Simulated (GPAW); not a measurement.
# Calculated records

### How KBr absorbs and reflects light

Symmetry: Fm-3m, No. 225, cubic system. The conventional cell has a = 6.600 Å, b = 6.600 Å, c = 6.600 Å, α = 90.00°, β = 90.00°, γ = 90.00°. Br has 6 K at 3.30 Å nearest. Nearest to K lie 6 Br at 3.30 Å. Farther neighbours and most contacts between anions are not listed.

```xyz
2
Lattice="0.0000 3.3000 3.3000 3.3000 0.0000 3.3000 3.3000 3.3000 0.0000" Properties=species:S:1:pos:R:3 pbc="T T T"
Br    3.3000    3.3000    3.3000
K     0.0000    0.0000    0.0000
```

```
method                                                                                           : DFT, PBE, plane-wave PAW (GPAW data sets), scalar-relativistic, RPA, optical limit (and 2 further levels or steps)
program                                                                                          : GPAW 26.7.0
settings of one run                                                                              : response mesh 16×16×16, line width 0.1 eV, local field cutoff 50 eV, cutoff 450 eV, RPA kernel
cost                                                                                             : 3 runs, 4.4 min in all on 1 thread of Arm Neoverse V2, shared host (the runs of this entry)
notes                                                                                            : Excitons and phonon-assisted transitions are missing; PBE gaps are as a rule too small, which pulls the onset down and ε∞ up. Distinct maxima of Im ε, read by a parabola through the highest points, lie at 7.28 eV (3.0), 9.90 eV (2.5), 16.36 eV (1.3) and 19.15 eV (0.91).
electronic dielectric constant ε∞, mean over x, y and z (by symmetry where fewer were run) (RPA) : 2.36
main peak of Im epsilon, first axis                                                              : 7.28 eV
```

At this level (PBE, RPA) KBr has ε∞ = 2.36 and n = 1.54 at 1550 nm, and Im ε peaks at 7.3 eV. On the mesh the gap is 4.44 eV and the least direct gap 4.44 eV.

[Machine, clock and banner lines and Python warnings are left out of the logs.]

[Logs are printed without paths, hosts, clocks, repeated set-up lines and the standing remarks that a program may print on its own settings, such as how far it seeks lower states.]

[Hosts, paths, dates, database ids (printed as entryN), source tags and the programs' standing remarks are cut or masked in the printed files.]
